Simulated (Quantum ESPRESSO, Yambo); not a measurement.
# PbI2 (P-3m1): G0W0 with Yambo, start to end, part 3 of 3

Aim: the G0W0 gap of PbI2 (P-3m1) on PBE, step by step.

Quantum ESPRESSO 7.5 and Yambo 5.3.0; PBE and many-body steps on it, plane waves. Known limits of the many-body steps: not at the basis limit; no spin-orbit coupling; coarse k mesh.

So far. Step 3 (Bands along the symmetry lines): The gap is 2.224 eV, as in the run before at this level. Step 4 (Empty states on the mesh, 3×3×2 mesh, 220 bands): On this mesh the gap is 2.224 eV.

## (6) Screening and self-energy, 3×3×2 mesh, 220 bands, screening to 129.3 eV

Now the one-shot GW correction: screening in the RPA, then the self-energy of the levels asked for.

This step: G0W0 on PBE, plane waves, norm-conserving pseudopotentials.

gw1.in

```
HF_and_locXC
gw0
dyson
ppa
em1d
rim_cut
RandQpts= 1000000
RandGvec= 1 RL
EXXRLvcs= 76 Ry
VXCRLvcs= 304 Ry
Chimod= "HARTREE"
% BndsRnXp
 1 | 220 |
%
NGsBlkXp= 9.5 Ry
% LongDrXp
 1 | 1 | 1 |
%
% GbndRnge
 1 | 220 |
%
DysSolver= "n"
ExtendOut
PPAPntXp= 27.21138 eV
% QPkrange
 2 | 2 | 35 | 38 |
 1 | 1 | 35 | 38 |
%
```

On the command line:

```sh
> OMP_NUM_THREADS=1 mpirun -n 16 yambo -F gw1.in -J gw1 -C gw1 > gw1.log
```

What it wrote:

```text
 Yambo, version 5.3.0

 [02] CORE Variables Setup
 =========================

  [... cell, symmetries and grids as in the set-up ...]

  [02.05] Energies & Occupations
  ==============================

  [X] === General ===
  [X] Electronic Temperature                        :  0.000000  0.000000 [eV K]
  [X] Bosonic    Temperature                        :  0.000000  0.000000 [eV K]
  [X] Finite Temperature mode                       : no
  [X] El. density                                   :  0.57432E+24 [cm-3]
  [X] Fermi Level                                   :  6.513593 [eV]

  [X] === Gaps and Widths ===
  [X] Conduction Band Min                           :  2.224238 [eV]
  [X] Valence Band Max                              :  0.000000 [eV]
  [X] Filled Bands                                  :   36
  [X] Empty Bands                                   :   37  220
  [X] Direct Gap                                    :  2.224238 [eV]
  [X] Direct Gap localized at k                     :  2
  [X] Indirect Gap                                  :  2.224238 [eV]
  [X] Indirect Gap between kpts                     :  2  2
  [X] Last valence band width                       :  0.712470 [eV]
  [X] 1st conduction band width                     :  2.091030 [eV]

 [03] Transferred momenta grid and indexing
 ==========================================

 IBZ Q-points                                      :   6
 BZ  Q-points                                      :  18

 K/Q-points units:
 rlu = crystal or reduced units; cc = cartesian coordinates; iku = interal k-units

 Q [1]          [rlu]:  0.000000  0.000000  0.000000
 Q [2]          [rlu]:  0.000000  0.000000 -0.500000
 Q [3]          [rlu]:  0.30842E-17  0.33333       0.0000
 Q [4]          [rlu]:  0.30842E-17  0.33333     -0.50000
 Q [5]          [rlu]:  0.333333  0.333333  0.000000
 Q [6]          [rlu]:  0.333333  0.333333 -0.500000

 [04] Coloumb potential Random Integration (RIM)
 ===============================================

  [04.01] RIM initialization
  ==========================

  * Diagonal components only detected *

  8 x (sBL volume)        :  0.130312 [a.u.]
  sBZ random points       :  1000000
  Points outside the sBZ  :   7994252
  RL volume               :  0.293202 [a.u.]
  Integrated volume       :  0.293413 [a.u.]

  [04.02] RIM integrals
  =====================

  Gamma point sphere radius             :  0.091963 [a.u.]
  Points outside the sphere             :   799529
  [Int_sBZ(q=0) 1/q^2]*(Vol_sBZ)^(-1/3) =:  7.706549
                                 should be <:  7.795600

  Summary of Coulomb integrals for non-metallic bands |Q|[au] RIM/Bare

  Q [1] 0.100000E-4 0.988577 * Q [2] 0.238277 1.019281
  Q [3] 0.280958 1.076476 * Q [4] 0.368393 1.046958
  Q [5] 0.486633 1.027045 * Q [6] 0.541837 1.021640

 [05] Dipoles
 ============

  [05.01] Setup: observables and procedures
  =========================================

  [WARNING] [x,Vnl] slows the Dipoles computation. To neglect it rename the ns.kb_pp file

 [06] Dynamic Dielectric Matrix (PPA)
 ====================================

 [SLK-Inversion]  Pools        :   4
 [SLK-Inversion]  BLACS grid   :  2  2

 [WR./gw1//ndb.pp]---------------------------------------------------------------
  Brillouin Zone Q/K grids (IBZ/BZ)                :   6  18   6  18
  RL vectors                                       :  11295 [WF]
  Coulomb cutoff potential                         : none
  Electronic Temperature                           :  0.000000 [K]
  Bosonic    Temperature                           :  0.000000 [K]
  PPA    diel. fun.  energies                      : Perdew, Burke & Ernzerhof(X)+Perdew, Burke & Ernzerhof(C)
  wavefunctions                                    : Perdew, Burke & Ernzerhof(X)+Perdew, Burke & Ernzerhof(C)
  Global Gauge                                     : length
  X matrix size                                    :   451
  X band range                                     :    1  220
  X e/h energy range                               : -1.000000 -1.000000 [eV]
  X Time ordering                                  : R
  X Hxc Kernel                                     : HARTREE
  X Drude frequency                                :  0.000000  0.000000
  X poles                                          :  100.0000 [o/o]
  RL vectors in the sum                            :  11295
  [r,Vnl] included                                 : yes
  Field direction                                  :  0.577350E-5  0.577350E-5  0.577350E-5
  BZ energy Double Grid                            : no
  BZ energy DbGd points                            : 0
  BZ Q point size factor                           : -1.000000
  X Optical Averaged directions                    : none

 [07] Local Exchange-Correlation + Non-Local Fock
 ================================================

 [VXC] Plane waves :   75703
 [EXS] Plane waves :   9487

 QP @ state[ 1 ] K range:  1  2
 QP @ state[ 1 ] b range:   35   38

 [xc] Functional : Perdew, Burke & Ernzerhof(X)+Perdew, Burke & Ernzerhof(C)
 [xc] LIBXC used to calculate xc functional
  PP Number of Atomic Species                      :  2
  NLCC RL compoments                               :   75703
  PP Number of Atomic Species                      :  2
  NLCC RL compoments                               :   75703

 [xc] E_xc :  -59.59089 [Ha]
      E_xc :  -119.1818 [Ry]

  Local XC kind (lXC) : Perdew, Burke & Ernzerhof(X)+Perdew, Burke & Ernzerhof(C)
  Non-Local XC kind (nlXC) : Hartree-Fock

  Corrections @ K [1] :  [eV]
 <35|nlXC|35> = -16.16713 -0.13051E-16 <35|lXC|35> = -13.43631  0.18882E-15
 <36|nlXC|36> = -16.02942 -0.42421E-18 <36|lXC|36> = -13.52799 -0.18882E-15
 <37|nlXC|37> = -6.517326  0.60491E-17 <37|lXC|37> = -10.16611  0.94408E-16
 <38|nlXC|38> = -7.361511  0.32047E-17 <38|lXC|38> = -11.22060 -0.47204E-16

  Corrections @ K [2] :  [eV]
 <35|nlXC|35> = -16.25764 -0.72787E-17 <35|lXC|35> = -13.60972 -0.52754E-15
 <36|nlXC|36> = -15.75399 -0.49893E-17 <36|lXC|36> = -13.92869  0.23602E-15
 <37|nlXC|37> = -6.330308 -0.42441E-18 <37|lXC|37> = -9.980964  0.18882E-15
 <38|nlXC|38> = -7.168860  0.93702E-18 <38|lXC|38> = -10.94681  0.000000

 [08] Dyson equation: Newton solver
 ==================================

  [08.01] G0W0 (W PPA)
  ====================

  [  GW  ] Bands range     :    1  220
  [GW/PPA] G damping       :  0.100000 [eV]

  QP @ state[ 1 ] K range:  1  2
  QP @ state[ 1 ] b range:   35   38

   Sc/G bands                                       :    1  220
   Sc/G damping                                     :  0.100000 ev
   Sc bands terminator                              : no
   Sx RL components                                 :   9487

   QP @ state[ 1 ] K range                          :  1  2
   QP @ state[ 1 ] b range                          :   35   38
   GF energies kind                                 : Perdew, Burke & Ernzerhof(X)+Perdew, Burke & Ernzerhof(C)
   GF WF`s kind                                     : Perdew, Burke & Ernzerhof(X)+Perdew, Burke & Ernzerhof(C)
   Xs energies kind                                 : Perdew, Burke & Ernzerhof(X)+Perdew, Burke & Ernzerhof(C)
   Xs WF`s kind                                     : Perdew, Burke & Ernzerhof(X)+Perdew, Burke & Ernzerhof(C)

 [11] Game Over & Game summary
```

Numbers from this step:

```
G0W0 gap on the points computed              : 3.052 eV
starting gap on the mesh                     : 2.224 eV
k of the valence top                         : 0, 0, -0.5
k of the conduction bottom                   : 0, 0, -0.5
least direct G0W0 gap on the computed points : 3.052 eV
Z at the valence top                         : 0.8041
Z at the conduction bottom                   : 0.8246
```

The gap on the mesh goes from 2.22 eV to 3.05 eV, a correction of +0.83 eV.

Limits: finite bands, cutoff and mesh; no spin-orbit coupling; coarse k mesh. v1 is the top filled band, c1 the lowest empty one. The levels before and after the correction (eV, zero at the valence-band top of each column):

```csv
,conduction bottom,valence top
Kohn-Sham,2.22,0.00
G0W0,3.05,0.00
```

```csv
,level,energy (eV)
Kohn-Sham,(0 0 -0.5) v2,-0.757
Kohn-Sham,(0 0 -0.5) v1,0.000
Kohn-Sham,(0 0 -0.5) c1,2.224
Kohn-Sham,(0 0 -0.5) c2,3.181
G0W0,(0 0 -0.5) v2,-0.939
G0W0,(0 0 -0.5) v1,0.000
G0W0,(0 0 -0.5) c1,3.052
G0W0,(0 0 -0.5) c2,4.136
```

## (7) Where the time went

Times are wall times on the hardware named with each run, good to a factor of about two.

```csv
step,time,memory (GiB)
ground state,12 s,1.4
bands along the symmetry lines,8.4 s,1.8
empty states on the mesh,19 s,1.6
```

## (8) Summary of results

```yaml
pbe_gap: 2.22 eV, direct
g0w0_gap_on_the_mesh: 3.05 eV
gw_settings: 3×3×2 mesh, 220 bands, screening to 129.3 eV, Godby-Needs plasmon pole
known_limits: not at the basis limit; no spin-orbit coupling; coarse k mesh
```

What this shows: G0W0 moves the gap on the mesh from 2.22 eV to 3.05 eV (+0.83 eV), with Z of 0.80 and 0.82 at the edges. Only 2 of the mesh's irreducible points were corrected, so a valley elsewhere could overtake. The dearest step here is «screening and self-energy». Bands and cutoff are finite, so the gap is not at the basis limit. The miss can reach some tenths of an eV and take either sign; the mesh is an error of its own. In the G0W0 run levels were corrected at 2 k points alone, so a gap called «on the mesh» is the least over those, and an edge elsewhere would be missed. The 3×3×2 mesh is coarse for this cell, which bears on the long-range parts of exchange and screening. Where an edge is built on 6p states of lead, bismuth or thallium, scalar-relativistic gaps usually stand too wide, by a few tenths to over one eV. The many-body steps are scalar-relativistic: spin-orbit coupling is not in them.

[Paths, hosts, dates, memory and timing lines, banners, echoed tables and standing remarks are left out of the program output.]

[Logs are printed without paths, hosts, clocks, repeated set-up lines and the standing remarks that a program may print on its own settings, such as how far it seeks lower states.]

[Runs of the session that timed out or met a known fault of the program may be left out.]

[Hosts, paths, dates, database ids (printed as entryN), source tags and the programs' standing remarks are cut or masked in the printed files.]
